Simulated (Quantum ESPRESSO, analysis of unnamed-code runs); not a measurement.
**V_O (site 1) in TaAlO4 (C2/m): configuration coordinates (+1/0) (Quantum ESPRESSO)**

How strongly does a change of charge (+1/0) at V_O (site 1) couple to the lattice of TaAlO4 (C2/m)? Model: a cell of 48 host atoms with 1 O taken out.

Method: Quantum ESPRESSO plane-wave DFT, LDA, GBRV 1.5 LDA potentials; two charge states of a defect supercell and the line between their minima, in Quantum ESPRESSO 7.5.

## 1. Set-up

The cell holds 47 atoms: 8 Ta, 8 Al and 31 O. Cell: a = 7.429 Å, b = 11.817 Å, c = 12.639 Å, α = 35.2°, β = 95.8°, γ = 78.5°. It derives from TaAlO4. Nearest the centre at fractional (0.404, 0.462, 0.596): Al10 at 1.83 Å, Ta6 at 1.88 Å, Ta3 at 2.22 Å, O30 at 2.53 Å, O45 at 2.57 Å, O37 at 2.66 Å, O17 at 2.79 Å, O20 at 2.81 Å. The cell carries charge +1.

The host's cell was relaxed beforehand at this level; the supercell's shortest repeat is 7.4 Å, and it is sampled at the zone centre.

## 2. Relaxation at charge +1

Each charge is relaxed from slightly displaced atoms, without symmetry and at a held total moment; a net charge is offset by a uniform background.

pw.in

```
&CONTROL
  calculation = 'relax'
  prefix = 'pwscf'
  outdir = './tmp'
  pseudo_dir = './pseudo'
  tprnfor = .true.
  disk_io = 'low'
  nstep = 90
  forc_conv_thr = 0.00047
  etot_conv_thr = 0.0001
/
&SYSTEM
  ibrav = 0
  nat = 47
  ntyp = 3
  ecutwfc = 45
  ecutrho = 360
  nbnd = 165
  occupations = 'smearing'
  smearing = 'fd'
  degauss = 0.00073499
  nspin = 2
  starting_magnetization(1) = 0.0385
  starting_magnetization(2) = 0.1667
  starting_magnetization(3) = 0.0833
  tot_magnetization = 1
  tot_charge = 1
  nosym = .true.
/
&ELECTRONS
  conv_thr = 5d-08
  electron_maxstep = 100
  mixing_beta = 0.3
/
&IONS
  ion_dynamics = 'bfgs'
/
ATOMIC_SPECIES
Ta   180.9479 ta_lda_v1.uspp.F.UPF
Al    26.9815 al_lda_v1.uspp.F.UPF
O     15.9990 o_lda_v1.2.uspp.F.UPF
CELL_PARAMETERS angstrom
  -1.9523723781    3.7566308328    6.1048299631
  10.1151766920    0.0000000000    6.1099763413
  12.0675490700    3.7566308328    0.0051463782
ATOMIC_POSITIONS crystal
Ta     0.0629537776    0.1676064012    0.4382390953
Ta     0.0612654937    0.1675328902    0.9369190334
Ta     0.5647718689    0.6652525111    0.4405795297
Ta     0.5643716843    0.6677394073    0.9375842254
Ta     0.4354063007    0.3332880605    0.0608783966
Ta     0.4337723343    0.3338690318    0.5608602982
Ta     0.9340712436    0.8301724275    0.0607797101
Ta     0.9352547292    0.8341782776    0.5596844336
Al     0.3068974752    0.5077379367    0.1923561208
Al     0.3103143795    0.5107831450    0.6894919592
Al     0.8089498255    0.0094664047    0.1891425345
Al     0.8117491441    0.0070863939    0.6924869601
Al     0.1912254810    0.9865222111    0.3123058343
Al     0.1903961738    0.9889420483    0.8100449029
Al     0.6923535060    0.4901674578    0.3079505173
Al     0.6928413463    0.4866349061    0.8105901169
O      0.2850978013    0.9185738386    0.2228897411
O      0.2814086602    0.9218076674    0.7188888786
O      0.7813325576    0.4203025218    0.2213942618
O      0.7816815188    0.4184561555    0.7240624150
O      0.2191594950    0.5793546599    0.2789905458
O      0.2194595712    0.5782613738    0.7782273125
O      0.7204444491    0.0745047540    0.2841283532
O      0.7198140553    0.0734936311    0.7827689910
O      0.4057719735    0.4641641569    0.0938395657
O      0.9029223361    0.9630189394    0.0957711204
O      0.9071404525    0.9586557568    0.5989429084
O      0.0963845808    0.0364715449    0.4050232860
O      0.0935027604    0.0396216497    0.9020488368
O      0.5988925878    0.5358648515    0.4057636900
O      0.5966156028    0.5357019614    0.9060532023
O      0.3073826534    0.1677109055    0.1925957865
O      0.3072038862    0.1623114397    0.6941803863
O      0.8071785021    0.6642741908    0.1916057401
O      0.8109703106    0.6606476383    0.6979928670
O      0.1938586386    0.3336917737    0.3069615270
O      0.1929747368    0.3350897690    0.8062029958
O      0.6900842947    0.8360591881    0.3057883002
O      0.6906932228    0.8362836513    0.8050962838
O      0.0628379511    0.7953456539    0.4410434525
O      0.0588075553    0.7986101385    0.9388325042
O      0.5595224445    0.2990802305    0.4359599138
O      0.5613814240    0.2920402888    0.9419990327
O      0.4384782264    0.7057255757    0.0581457550
O      0.4379712840    0.7073882269    0.5558922269
O      0.9385247392    0.2030916300    0.0612125058
O      0.9391185142    0.2058714103    0.5569877614
K_POINTS gamma
```

Command:

```bash
OMP_NUM_THREADS=1 mpirun -n 4 pw.x -in pw.in > pw.out
```

The program printed:

```text
[shortened: banners, details of potentials and solvers, and blank lines are left out]
     gamma-point specific algorithms are used
     one sub-group per band group will be used
     scalapack distributed-memory algorithm (size of sub-group:  2*  2 procs)
     bravais-lattice index     =            0
     lattice parameter (alat)  =      14.0391  a.u.
     unit-cell volume          =    3735.7430 (a.u.)^3
     number of atoms/cell      =           47
     number of atomic types    =            3
     number of electrons       =       313.00 (up: 157.00, down: 156.00)
     number of Kohn-Sham states=          165
     kinetic-energy cutoff     =      45.0000  Ry
     charge density cutoff     =     360.0000  Ry
     scf convergence threshold =      5.0E-08
     mixing beta               =       0.3000
     number of iterations used =            8  plain     mixing
     energy convergence thresh.=      1.0E-04
     force convergence thresh. =      4.7E-04
     Exchange-correlation= SLA  PZ   NOGX NOGC
                           (   1   1   0   0   0   0   0)
     nstep                     =           90
     crystal axes: (cart. coord. in units of alat)
               a(1) = (  -0.262797   0.505658   0.821735 )
               a(2) = (   1.361544   0.000000   0.822427 )
               a(3) = (   1.624341   0.505658   0.000693 )
     PseudoPot. # 1 for Ta read from file:
     ta_lda_v1.uspp.F.UPF
     Pseudo is Ultrasoft + core correction, Zval = 13.0
[...]
PseudoPot. # 2 for Al read from file:
     al_lda_v1.uspp.F.UPF
     Pseudo is Ultrasoft + core correction, Zval =  3.0
[...]
PseudoPot. # 3 for O  read from file:
     o_lda_v1.2.uspp.F.UPF
     Pseudo is Ultrasoft + core correction, Zval =  6.0
[...]
atomic species   valence    mass     pseudopotential
     Ta               13.00   180.94790     Ta( 1.00)
     Al                3.00    26.98150     Al( 1.00)
     O                 6.00    15.99900     O ( 1.00)
     Starting magnetic structure
     atomic species   magnetization
     Ta              0.038
     Al              0.167
     O               0.083
     No symmetry found
     site n.     atom                  positions (alat units)
         1        Ta     tau(   1) = (   0.9235090   0.2534320   0.1898790  )
         2        Ta     tau(   2) = (   1.7338787   0.5047397   0.1887767  )
         3        Ta     tau(   3) = (   1.4730011   0.5083636   1.0115198  )
         4        Ta     tau(   4) = (   2.2837973   0.7594755   1.0135805  )
[...]
number of k points=     1  Fermi-Dirac smearing, width (Ry)=  0.0007
                       cart. coord. in units 2pi/alat
        k(    1) = (   0.0000000   0.0000000   0.0000000), wk =   1.0000000
     Dense  grid:   215501 G-vectors     FFT dimensions: (  90, 135, 150)
     Smooth grid:    76119 G-vectors     FFT dimensions: (  60,  96, 108)
     Generating pointlists ...
     new r_m :   0.0996 (alat units)  1.3983 (a.u.) for type    1
     new r_m :   0.0977 (alat units)  1.3719 (a.u.) for type    2
     new r_m :   0.0977 (alat units)  1.3719 (a.u.) for type    3
     starting charge     313.9752, renormalised to     313.0000
     Self-consistent Calculation
     iteration #  1     ecut=    45.00 Ry     beta= 0.30
     total energy              =   -2192.58214637 Ry
     estimated scf accuracy    <      17.46324321 Ry
     total magnetization       =     1.00 Bohr mag/cell
     absolute magnetization    =     2.85 Bohr mag/cell
     iteration #  2     ecut=    45.00 Ry     beta= 0.30
     total energy              =   -2195.30611705 Ry
     estimated scf accuracy    <       0.79236312 Ry
     total magnetization       =     1.00 Bohr mag/cell
[...]
c_bands:  1 eigenvalues not converged
[...]
[... 147 further cycles ...]
[...]
iteration #  6     ecut=    45.00 Ry     beta= 0.30
     total energy              =   -2195.76795403 Ry
     estimated scf accuracy    <          5.9E-10 Ry
     total magnetization       =     1.00 Bohr mag/cell
     absolute magnetization    =     1.05 Bohr mag/cell
     iteration #  7     ecut=    45.00 Ry     beta= 0.30
     Magnetic moment per site  (integrated on atomic sphere of radius R)
     atom   1 (R=0.096)  charge=  6.7007  magn=  0.0004
     atom   2 (R=0.096)  charge=  6.6972  magn=  0.0028
     atom   3 (R=0.096)  charge=  6.7129  magn=  0.0095
     atom   4 (R=0.096)  charge=  6.7014  magn=  0.0004
[...]
End of self-consistent calculation
 ------ SPIN UP ------------
          k = 0.0000 0.0000 0.0000 (  9510 PWs)   bands (ev):
   -60.4846 -60.4711 -60.4381 -60.3584 -60.3570 -60.3432 -60.2424 -60.2410
   -27.2915 -27.2512 -27.2259 -27.2258 -27.1645 -27.1529 -27.1284 -27.1210
   -27.1092 -27.1021 -27.0698 -27.0387 -27.0277 -27.0227 -27.0144 -27.0076
   -27.0059 -27.0021 -26.9768 -26.9102 -26.9036 -26.8821 -26.8724 -26.8706
[...]
------ SPIN DOWN ----------
          k = 0.0000 0.0000 0.0000 (  9510 PWs)   bands (ev):
   -60.4674 -60.4256 -60.3619 -60.3577 -60.3564 -60.3430 -60.2418 -60.2405
   -27.2238 -27.2214 -27.2115 -27.2114 -27.1640 -27.1278 -27.1204 -27.1125
   -27.0990 -27.0642 -27.0270 -27.0229 -27.0136 -27.0129 -27.0069 -27.0038
   -27.0009 -26.9766 -26.9099 -26.9032 -26.8811 -26.8713 -26.8700 -26.7729
[...]
the spin up/dw Fermi energies are     9.2968    7.0426 ev
!    total energy              =   -2195.76795403 Ry
     estimated scf accuracy    <          5.0E-11 Ry
     smearing contrib. (-TS)   =       0.00000000 Ry
     internal energy E=F+TS    =   -2195.76795403 Ry
     The total energy is F=E-TS. E is the sum of the following terms:
     one-electron contribution =    -881.40896722 Ry
     hartree contribution      =     595.81212619 Ry
     xc contribution           =    -595.03434332 Ry
     ewald contribution        =   -1315.13676968 Ry
     total magnetization       =     1.00 Bohr mag/cell
     absolute magnetization    =     1.05 Bohr mag/cell
     convergence has been achieved in   7 iterations
     Forces acting on atoms (cartesian axes, Ry/au):
     atom    1 type  1   force =    -0.00006433    0.00012270    0.00025617
     atom    2 type  1   force =    -0.00003017    0.00010434    0.00037970
     atom    3 type  1   force =     0.00001771   -0.00003200   -0.00021324
     atom    4 type  1   force =     0.00008084    0.00003071    0.00009038
[...]
Total force =     0.001997     Total SCF correction =     0.000018
     Energy error            =      8.2E-06 Ry
     Gradient error          =      6.5E-04 Ry/Bohr
     number of scf cycles    =  20
     number of bfgs steps    =  19
     energy             old  =   -2195.7679458478 Ry
     energy             new  =   -2195.7679540297 Ry
     CASE: energy            _new < energy            _old
     new trust radius        =       0.0021228738 bohr
     new conv_thr            =       0.0000000005 Ry
ATOMIC_POSITIONS (crystal)
Ta               0.0630609082        0.1679105289        0.4369023350
Ta               0.0667843732        0.1690963055        0.9337909805
Ta               0.5687633486        0.6741468805        0.4318290051
Ta               0.5630534939        0.6679201639        0.9368851607
[...]
Generating pointlists ...
     Self-consistent Calculation
     iteration #  1     ecut=    45.00 Ry     beta= 0.30
     total energy              =   -2195.76796058 Ry
     estimated scf accuracy    <       0.00000538 Ry
     total magnetization       =     1.00 Bohr mag/cell
     absolute magnetization    =     1.05 Bohr mag/cell
     iteration #  2     ecut=    45.00 Ry     beta= 0.30
     total energy              =   -2195.76796013 Ry
     estimated scf accuracy    <       0.00000156 Ry
     total magnetization       =     1.00 Bohr mag/cell
[...]
iteration #  6     ecut=    45.00 Ry     beta= 0.30
     total energy              =   -2195.76796035 Ry
     estimated scf accuracy    <          5.3E-10 Ry
     total magnetization       =     1.00 Bohr mag/cell
     absolute magnetization    =     1.05 Bohr mag/cell
     iteration #  7     ecut=    45.00 Ry     beta= 0.30
     Magnetic moment per site  (integrated on atomic sphere of radius R)
     atom   1 (R=0.096)  charge=  6.7007  magn=  0.0004
     atom   2 (R=0.096)  charge=  6.6972  magn=  0.0028
     atom   3 (R=0.096)  charge=  6.7129  magn=  0.0095
     atom   4 (R=0.096)  charge=  6.7014  magn=  0.0004
[...]
End of self-consistent calculation
 ------ SPIN UP ------------
          k = 0.0000 0.0000 0.0000 (  9510 PWs)   bands (ev):
   -60.4840 -60.4718 -60.4384 -60.3579 -60.3566 -60.3433 -60.2425 -60.2412
   -27.2910 -27.2510 -27.2262 -27.2261 -27.1640 -27.1524 -27.1282 -27.1209
   -27.1092 -27.1023 -27.0701 -27.0386 -27.0279 -27.0221 -27.0141 -27.0072
   -27.0060 -27.0018 -26.9769 -26.9106 -26.9039 -26.8824 -26.8726 -26.8708
[...]
------ SPIN DOWN ----------
          k = 0.0000 0.0000 0.0000 (  9510 PWs)   bands (ev):
   -60.4682 -60.4259 -60.3612 -60.3573 -60.3559 -60.3431 -60.2420 -60.2407
   -27.2240 -27.2217 -27.2114 -27.2111 -27.1636 -27.1276 -27.1203 -27.1125
   -27.0994 -27.0645 -27.0271 -27.0227 -27.0130 -27.0125 -27.0065 -27.0039
   -27.0005 -26.9767 -26.9102 -26.9035 -26.8815 -26.8715 -26.8703 -26.7720
[...]
the spin up/dw Fermi energies are     9.2972    7.0430 ev
!    total energy              =   -2195.76796035 Ry
     estimated scf accuracy    <          4.2E-11 Ry
     smearing contrib. (-TS)   =       0.00000000 Ry
     internal energy E=F+TS    =   -2195.76796035 Ry
     The total energy is F=E-TS. E is the sum of the following terms:
     one-electron contribution =    -881.37184486 Ry
     hartree contribution      =     595.79391079 Ry
     xc contribution           =    -595.03398652 Ry
     ewald contribution        =   -1315.15603975 Ry
     total magnetization       =     1.00 Bohr mag/cell
     absolute magnetization    =     1.05 Bohr mag/cell
     convergence has been achieved in   7 iterations
     Forces acting on atoms (cartesian axes, Ry/au):
     atom    1 type  1   force =    -0.00003166    0.00009299   -0.00015617
     atom    2 type  1   force =    -0.00001626    0.00005469    0.00026821
     atom    3 type  1   force =    -0.00005652   -0.00000221   -0.00021773
     atom    4 type  1   force =    -0.00002081    0.00005567   -0.00012042
[...]
Total force =     0.001639     Total SCF correction =     0.000020
     Energy error            =      6.3E-06 Ry
     Gradient error          =      3.5E-04 Ry/Bohr
     bfgs converged in  21 scf cycles and  20 bfgs steps
     (criteria: energy <  1.0E-04 Ry, force <  4.7E-04 Ry/Bohr)
     End of BFGS Geometry Optimization
     Final energy             =   -2195.7679603472 Ry
Begin final coordinates
ATOMIC_POSITIONS (crystal)
Ta               0.0630609082        0.1679105289        0.4369023350
Ta               0.0667843732        0.1690963055        0.9337909805
Ta               0.5687633486        0.6741468805        0.4318290051
Ta               0.5630534939        0.6679201639        0.9368851607
[...]
End final coordinates
   JOB DONE.
```

The job ended after 13 min (4 MPI ranks of Arm Neoverse V2, shared host; peak memory 2 GiB).

Relaxation path:

| step | energy less that of the first step (eV) |
| --- | --- |
| 0 | 0.0000 |
| 1 | -0.5598 |
| 2 | -0.7097 |
| 3 | -0.7871 |
| 4 | -0.8446 |
| 5 | -0.8605 |
| 6 | -0.8786 |
| 7 | -0.8886 |
| 8 | -0.8943 |
| 9 | -0.8982 |
| 10 | -0.9005 |
| 11 | -0.9020 |
| 12 | -0.9029 |
| 13 | -0.9036 |
| 14 | -0.9042 |
| 15 | -0.9047 |
| 16 | -0.9050 |
| 17 | -0.9052 |
| 18 | -0.9053 |
| 19 | -0.9054 |
| 20 | -0.9055 |

The atoms that moved most (Å):

| atom | dx | dy | dz | length |
| --- | --- | --- | --- | --- |
| Al10 | 0.141 | 0.003 | -0.017 | 0.142 |
| O45 | -0.085 | 0.026 | -0.102 | 0.135 |
| O37 | -0.117 | 0.005 | 0.034 | 0.122 |
| O35 | -0.041 | -0.088 | 0.000 | 0.097 |
| O30 | 0.047 | -0.017 | -0.074 | 0.089 |
| Ta3 | -0.023 | -0.018 | 0.079 | 0.084 |
| O32 | -0.054 | 0.060 | -0.022 | 0.084 |
| O22 | 0.065 | 0.011 | -0.048 | 0.082 |

Levels next to the filling edge at the end (bands from 1, the run's own zero):

| spin | band | energy (eV) | filled by count |
| --- | --- | --- | --- |
| up | 153 | 6.162 | yes |
| up | 154 | 6.190 | yes |
| up | 155 | 6.325 | yes |
| up | 156 | 6.407 | yes |
| up | 157 | 8.669 | yes |
| up | 158 | 10.241 | no |
| up | 159 | 10.579 | no |
| up | 160 | 10.856 | no |
| up | 161 | 11.011 | no |
| up | 162 | 11.081 | no |
| down | 152 | 6.141 | yes |
| down | 153 | 6.174 | yes |
| down | 154 | 6.196 | yes |
| down | 155 | 6.329 | yes |
| down | 156 | 6.414 | yes |
| down | 157 | 9.436 | no |
| down | 158 | 10.470 | no |
| down | 159 | 10.603 | no |
| down | 160 | 10.859 | no |
| down | 161 | 11.026 | no |

From the first step to the last the energy fell by 0.905 eV, and the largest move was 0.14 Å (Al10).

(Continued in part 2 of 2.)

[Logs are printed without paths, hosts, clocks, repeated set-up lines and the standing remarks that a program may print on its own settings, such as how far it seeks lower states.]

[Hosts, paths, dates, database ids (printed as entryN), source tags and the programs' standing remarks are cut or masked in the printed files.]
